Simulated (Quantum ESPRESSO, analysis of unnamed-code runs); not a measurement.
# Vibrations at H_i in MgO (Fm-3m) from displaced atoms (Quantum ESPRESSO)

Aim: the highest vibrational modes at H_i in MgO (Fm-3m), charge 0, from forces under small displacements. Model: a cell of 54 host atoms with 1 H put in.

Main program and level: Quantum ESPRESSO 7.5; Quantum ESPRESSO plane-wave DFT, PBEsol, GBRV 1.5 PBEsol potentials; relaxation and finite-displacement force constants of a defect supercell.

### 1. Starting point

The cell holds 55 atoms: 27 Mg, 27 O and 1 H. Cell: a = 8.941 Å, b = 8.941 Å, c = 8.941 Å, α = 60.0°, β = 60.0°, γ = 60.0°. It derives from MgO. Nearest the centre at fractional (0.579, 0.421, 0.421): H55 at 0.03 Å, O28 at 1.00 Å, Mg45 at 1.10 Å, Mg47 at 2.32 Å, Mg33 at 2.32 Å, Mg51 at 2.32 Å, Mg29 at 2.33 Å, O26 at 2.38 Å.

The host's cell was relaxed beforehand at this level; the supercell's shortest repeat is 8.9 Å, and it is sampled at the zone centre.

### 2. Relaxation

Harmonic modes want a structure without forces; the start is slightly displaced and has no symmetry.

pw.in reads:

```
&CONTROL
  calculation = 'relax'
  prefix = 'pwscf'
  outdir = './tmp'
  pseudo_dir = './pseudo'
  tprnfor = .true.
  disk_io = 'low'
  nstep = 90
  forc_conv_thr = 0.00047
  etot_conv_thr = 0.0001
/
&SYSTEM
  ibrav = 0
  nat = 55
  ntyp = 3
  ecutwfc = 45
  ecutrho = 360
  nbnd = 225
  occupations = 'smearing'
  smearing = 'fd'
  degauss = 0.00073499
  nspin = 2
  starting_magnetization(1) = 0.05
  starting_magnetization(2) = 0.0833
  starting_magnetization(3) = 0.5
  tot_magnetization = 1
  nosym = .true.
/
&ELECTRONS
  conv_thr = 6d-08
  electron_maxstep = 100
  mixing_beta = 0.3
/
&IONS
  ion_dynamics = 'bfgs'
/
ATOMIC_SPECIES
Mg    24.3050 mg_pbesol_v1.4.uspp.F.UPF
O     15.9990 o_pbesol_v1.2.uspp.F.UPF
H      1.0080 h_pbesol_v1.4.uspp.F.UPF
CELL_PARAMETERS angstrom
   0.0000000000    6.3223203595    6.3223203595
   6.3223203595    0.0000000000    6.3223203595
   6.3223203595    6.3223203595    0.0000000000
ATOMIC_POSITIONS crystal
Mg     0.0000277321   -0.0006781370    0.0006810556
O      0.1660074243    0.1649731813    0.1662471814
Mg     0.0009346234   -0.0021024063    0.3355784331
O      0.1684071716    0.1657728928    0.4994216682
Mg    -0.0012635402    0.0011941389    0.6657226280
O      0.1637043838    0.1685432348    0.8331064045
Mg    -0.0014591755    0.3304229066   -0.0016003129
O      0.1657638047    0.5015464493    0.1645624527
Mg    -0.0033932657    0.3307554692    0.3362830967
O      0.1673825837    0.4995529138    0.4991690122
Mg     0.0000876222    0.3309241290    0.6654455525
O      0.1679267276    0.4968240254    0.8345903039
Mg     0.0003953981    0.6648866493    0.0017028581
O      0.1670058790    0.8331454462    0.1665895357
Mg     0.0031555102    0.6667350285    0.3303584694
O      0.1696630524    0.8306201206    0.4990425398
Mg     0.0040382484    0.6644369150    0.6673744999
O      0.1688618592    0.8325063638    0.8313149340
Mg     0.3342884910   -0.0011129732    0.0006650788
O      0.5001134229    0.1649502036    0.1699662057
Mg     0.3326937211    0.0009415625    0.3328737267
O      0.5004883851    0.1657127974    0.4981371948
Mg     0.3320556343   -0.0018624324    0.6706614583
O      0.4993465129    0.1625930449    0.8355216290
Mg     0.3352585338    0.3343904595   -0.0021560183
O      0.4983567822    0.5007687543    0.1675335553
Mg     0.3349297012    0.3307214563    0.3353516101
O      0.5006352482    0.4990782183    0.5002012858
Mg     0.3322321106    0.3344072208    0.6651247131
O      0.5026842963    0.4988651866    0.8334157296
Mg     0.3337516787    0.6654419650    0.0011674198
O      0.4994375361    0.8352798990    0.1672163198
Mg     0.3332732713    0.6627213856    0.3342159099
O      0.5009857035    0.8302125096    0.4982919109
Mg     0.3348149658    0.6632117322    0.6705108241
O      0.5015686814    0.8329343490    0.8322519824
Mg     0.6674649559    0.0008683369   -0.0012868685
O      0.8313964280    0.1684157106    0.1661511278
Mg     0.6656821400    0.0016010070    0.3318160460
O      0.8357328904    0.1647244083    0.4999067166
Mg     0.6657188999    0.0006663594    0.6662121911
O      0.8347914751    0.1660693792    0.8291908745
Mg     0.6681246904    0.3277326142    0.0005505945
O      0.8323567404    0.5028247856    0.1656372784
Mg     0.6661700483    0.3367936154    0.3301837391
O      0.8312200724    0.5014633818    0.5019571357
Mg     0.6670027396    0.3356037088    0.6640169994
O      0.8329755594    0.4984756412    0.8335696557
Mg     0.6673848570    0.6689309319   -0.0037496529
O      0.8346777770    0.8320205029    0.1676139171
Mg     0.6664382939    0.6655658651    0.3327866301
O      0.8325229335    0.8334321549    0.4999200618
Mg     0.6693070576    0.6679506044    0.6621119961
O      0.8332793173    0.8341876718    0.8308864627
H      0.5758373564    0.4236679158    0.4207129031
K_POINTS gamma
```

Started as:

```sh
OMP_NUM_THREADS=1 mpirun -n 4 pw.x -in pw.in > pw.out
```

Output:

```text
[shortened: banners, details of potentials and solvers, and blank lines are left out]
     gamma-point specific algorithms are used
     one sub-group per band group will be used
     scalapack distributed-memory algorithm (size of sub-group:  2*  2 procs)
     bravais-lattice index     =            0
     lattice parameter (alat)  =      16.8963  a.u.
     unit-cell volume          =    3410.7987 (a.u.)^3
     number of atoms/cell      =           55
     number of atomic types    =            3
     number of electrons       =       433.00 (up: 217.00, down: 216.00)
     number of Kohn-Sham states=          225
     kinetic-energy cutoff     =      45.0000  Ry
     charge density cutoff     =     360.0000  Ry
     scf convergence threshold =      6.0E-08
     mixing beta               =       0.3000
     number of iterations used =            8  plain     mixing
     energy convergence thresh.=      1.0E-04
     force convergence thresh. =      4.7E-04
     Exchange-correlation= SLA  PW   PSX  PSC
                           (   1   4  10   8   0   0   0)
     nstep                     =           90
     crystal axes: (cart. coord. in units of alat)
               a(1) = (   0.000000   0.707107   0.707107 )
               a(2) = (   0.707107   0.000000   0.707107 )
               a(3) = (   0.707107   0.707107   0.000000 )
     PseudoPot. # 1 for Mg read from file:
     mg_pbesol_v1.4.uspp.F.UPF
     Pseudo is Ultrasoft, Zval = 10.0
[...]
PseudoPot. # 2 for O  read from file:
     o_pbesol_v1.2.uspp.F.UPF
     Pseudo is Ultrasoft + core correction, Zval =  6.0
[...]
PseudoPot. # 3 for H  read from file:
     h_pbesol_v1.4.uspp.F.UPF
     Pseudo is Ultrasoft, Zval =  1.0
     atomic species   valence    mass     pseudopotential
     Mg               10.00    24.30500     Mg( 1.00)
     O                 6.00    15.99900     O ( 1.00)
     H                 1.00     1.00800     H ( 1.00)
     Starting magnetic structure
     atomic species   magnetization
     Mg              0.050
     O               0.083
     H               0.500
     No symmetry found
     site n.     atom                  positions (alat units)
         1        Mg     tau(   1) = (   0.0000021   0.0005012  -0.0004599  )
         2        O      tau(   2) = (   0.2342082   0.2349395   0.2340386  )
         3        Mg     tau(   3) = (   0.2358032   0.2379507  -0.0008257  )
         4        O      tau(   4) = (   0.4703636   0.4722263   0.2363010  )
[...]
number of k points=     1  Fermi-Dirac smearing, width (Ry)=  0.0007
                       cart. coord. in units 2pi/alat
        k(    1) = (   0.0000000   0.0000000   0.0000000), wk =   1.0000000
     Dense  grid:   196575 G-vectors     FFT dimensions: ( 108, 108, 108)
     Smooth grid:    69672 G-vectors     FFT dimensions: (  75,  75,  75)
     Check: negative core charge=   -0.000002
     Generating pointlists ...
     new r_m :   0.0518 (alat units)  0.8745 (a.u.) for type    1
     new r_m :   0.0452 (alat units)  0.7637 (a.u.) for type    2
     new r_m :   0.0452 (alat units)  0.7637 (a.u.) for type    3
     starting charge     424.8938, renormalised to     433.0000
     Self-consistent Calculation
     iteration #  1     ecut=    45.00 Ry     beta= 0.30
     total energy              =   -4254.51186497 Ry
     estimated scf accuracy    <      10.60448744 Ry
     total magnetization       =     1.00 Bohr mag/cell
     absolute magnetization    =     2.26 Bohr mag/cell
     iteration #  2     ecut=    45.00 Ry     beta= 0.30
     total energy              =   -4255.60887641 Ry
     estimated scf accuracy    <       1.21171780 Ry
     total magnetization       =     1.00 Bohr mag/cell
[...]
[... 310 further cycles ...]
[...]
iteration #  5     ecut=    45.00 Ry     beta= 0.30
     total energy              =   -4256.02431479 Ry
     estimated scf accuracy    <          2.1E-09 Ry
     total magnetization       =     1.00 Bohr mag/cell
     absolute magnetization    =     1.04 Bohr mag/cell
     iteration #  6     ecut=    45.00 Ry     beta= 0.30
     Magnetic moment per site  (integrated on atomic sphere of radius R)
     atom   1 (R=0.052)  charge=  6.5018  magn=  0.0007
     atom   2 (R=0.036)  charge=  1.1977  magn=  0.0019
     atom   3 (R=0.052)  charge=  6.5002  magn=  0.0008
     atom   4 (R=0.036)  charge=  1.1975  magn=  0.0021
[...]
End of self-consistent calculation
 ------ SPIN UP ------------
          k = 0.0000 0.0000 0.0000 (  8631 PWs)   bands (ev):
   -64.4160 -64.4149 -64.4129 -64.2723 -64.2685 -64.2662 -64.1675 -64.1654
   -64.1648 -64.1597 -64.1576 -64.1567 -64.1557 -64.1553 -64.1537 -64.1214
   -64.1193 -64.1184 -64.0881 -64.0857 -64.0857 -64.0818 -64.0795 -64.0792
   -64.0665 -64.0655 -63.9977 -31.4624 -31.4539 -31.4517 -31.3840 -31.3817
[...]
15.2822
 ------ SPIN DOWN ----------
          k = 0.0000 0.0000 0.0000 (  8631 PWs)   bands (ev):
   -64.4094 -64.4084 -64.4063 -64.2669 -64.2630 -64.2608 -64.1635 -64.1614
   -64.1608 -64.1548 -64.1526 -64.1518 -64.1507 -64.1503 -64.1487 -64.1176
   -64.1155 -64.1146 -64.0843 -64.0819 -64.0818 -64.0776 -64.0753 -64.0751
   -64.0627 -64.0617 -63.9945 -31.4529 -31.4446 -31.4425 -31.3767 -31.3745
[...]
15.3457
     the spin up/dw Fermi energies are    12.9469   10.4481 ev
!    total energy              =   -4256.02431479 Ry
     estimated scf accuracy    <          3.0E-10 Ry
     smearing contrib. (-TS)   =       0.00000000 Ry
     internal energy E=F+TS    =   -4256.02431479 Ry
     The total energy is F=E-TS. E is the sum of the following terms:
     one-electron contribution =   -2348.31004648 Ry
     hartree contribution      =    1301.86813817 Ry
     xc contribution           =    -651.43874127 Ry
     ewald contribution        =   -2558.14366521 Ry
     total magnetization       =     1.00 Bohr mag/cell
     absolute magnetization    =     1.04 Bohr mag/cell
     convergence has been achieved in   6 iterations
     Forces acting on atoms (cartesian axes, Ry/au):
     atom    1 type  1   force =     0.00008706    0.00005754   -0.00000595
     atom    2 type  2   force =     0.00003075    0.00012831   -0.00008032
     atom    3 type  1   force =    -0.00022494    0.00027168   -0.00006757
     atom    4 type  2   force =    -0.00014918    0.00005991    0.00024941
[...]
Total force =     0.002203     Total SCF correction =     0.000060
     Energy error            =      1.3E-05 Ry
     Gradient error          =      5.4E-04 Ry/Bohr
     number of scf cycles    =  42
     number of bfgs steps    =  41
     energy             old  =   -4256.0243022304 Ry
     energy             new  =   -4256.0243147903 Ry
     CASE: energy            _new < energy            _old
     new trust radius        =       0.0027697525 bohr
     new conv_thr            =       0.0000000006 Ry
ATOMIC_POSITIONS (crystal)
Mg               0.0016112910       -0.0021392122       -0.0018568635
O                0.1690213831        0.1654706513        0.1655838318
Mg               0.0022499611       -0.0012673726        0.3324419203
O                0.1695802606        0.1660014341        0.4997566174
[...]
Check: negative core charge=   -0.000002
     Generating pointlists ...
     Self-consistent Calculation
     iteration #  1     ecut=    45.00 Ry     beta= 0.30
     total energy              =   -4256.02432161 Ry
     estimated scf accuracy    <       0.00000300 Ry
     total magnetization       =     1.00 Bohr mag/cell
     absolute magnetization    =     1.04 Bohr mag/cell
     iteration #  2     ecut=    45.00 Ry     beta= 0.30
     total energy              =   -4256.02432148 Ry
     estimated scf accuracy    <       0.00000077 Ry
     total magnetization       =     1.00 Bohr mag/cell
[...]
iteration #  5     ecut=    45.00 Ry     beta= 0.30
     total energy              =   -4256.02432158 Ry
     estimated scf accuracy    <          1.6E-09 Ry
     total magnetization       =     1.00 Bohr mag/cell
     absolute magnetization    =     1.04 Bohr mag/cell
     iteration #  6     ecut=    45.00 Ry     beta= 0.30
     Magnetic moment per site  (integrated on atomic sphere of radius R)
     atom   1 (R=0.052)  charge=  6.5018  magn=  0.0007
     atom   2 (R=0.036)  charge=  1.1977  magn=  0.0019
     atom   3 (R=0.052)  charge=  6.5002  magn=  0.0008
     atom   4 (R=0.036)  charge=  1.1975  magn=  0.0021
[...]
End of self-consistent calculation
 ------ SPIN UP ------------
          k = 0.0000 0.0000 0.0000 (  8631 PWs)   bands (ev):
   -64.4160 -64.4155 -64.4141 -64.2733 -64.2711 -64.2698 -64.1673 -64.1653
   -64.1644 -64.1591 -64.1572 -64.1569 -64.1563 -64.1560 -64.1542 -64.1205
   -64.1183 -64.1180 -64.0877 -64.0856 -64.0849 -64.0811 -64.0787 -64.0777
   -64.0672 -64.0635 -63.9970 -31.4629 -31.4541 -31.4528 -31.3843 -31.3821
[...]
15.2834
 ------ SPIN DOWN ----------
          k = 0.0000 0.0000 0.0000 (  8631 PWs)   bands (ev):
   -64.4095 -64.4089 -64.4075 -64.2678 -64.2656 -64.2643 -64.1634 -64.1613
   -64.1604 -64.1541 -64.1522 -64.1519 -64.1513 -64.1510 -64.1492 -64.1167
   -64.1145 -64.1142 -64.0839 -64.0817 -64.0811 -64.0769 -64.0745 -64.0736
   -64.0634 -64.0597 -63.9938 -31.4534 -31.4449 -31.4436 -31.3771 -31.3749
[...]
15.3471
     the spin up/dw Fermi energies are    12.9482   10.4494 ev
!    total energy              =   -4256.02432158 Ry
     estimated scf accuracy    <          1.6E-10 Ry
     smearing contrib. (-TS)   =       0.00000000 Ry
     internal energy E=F+TS    =   -4256.02432158 Ry
     The total energy is F=E-TS. E is the sum of the following terms:
     one-electron contribution =   -2348.30302966 Ry
     hartree contribution      =    1301.86440451 Ry
     xc contribution           =    -651.43863514 Ry
     ewald contribution        =   -2558.14706129 Ry
     total magnetization       =     1.00 Bohr mag/cell
     absolute magnetization    =     1.04 Bohr mag/cell
     convergence has been achieved in   6 iterations
     Forces acting on atoms (cartesian axes, Ry/au):
     atom    1 type  1   force =     0.00006893   -0.00002521   -0.00000163
     atom    2 type  2   force =    -0.00009302    0.00008127   -0.00008848
     atom    3 type  1   force =    -0.00007093    0.00015332   -0.00002465
     atom    4 type  2   force =    -0.00004040    0.00008614    0.00011151
[...]
Total force =     0.001512     Total SCF correction =     0.000048
     Energy error            =      6.8E-06 Ry
     Gradient error          =      3.9E-04 Ry/Bohr
     bfgs converged in  43 scf cycles and  42 bfgs steps
     (criteria: energy <  1.0E-04 Ry, force <  4.7E-04 Ry/Bohr)
     End of BFGS Geometry Optimization
     Final energy             =   -4256.0243215808 Ry
Begin final coordinates
ATOMIC_POSITIONS (crystal)
Mg               0.0016112910       -0.0021392122       -0.0018568635
O                0.1690213831        0.1654706513        0.1655838318
Mg               0.0022499611       -0.0012673726        0.3324419203
O                0.1695802606        0.1660014341        0.4997566174
[...]
End final coordinates
   JOB DONE.
```

Elapsed: 31 min, on 4 MPI ranks of Arm Neoverse V1, shared host; peak memory 1.6 GiB; 2.1 h of CPU time.

(Continued in part 2 of 2.)

[Logs are printed without paths, hosts, clocks, repeated set-up lines and the standing remarks that a program may print on its own settings, such as how far it seeks lower states.]

[Hosts, paths, dates, database ids (printed as entryN), source tags and the programs' standing remarks are cut or masked in the printed files.]
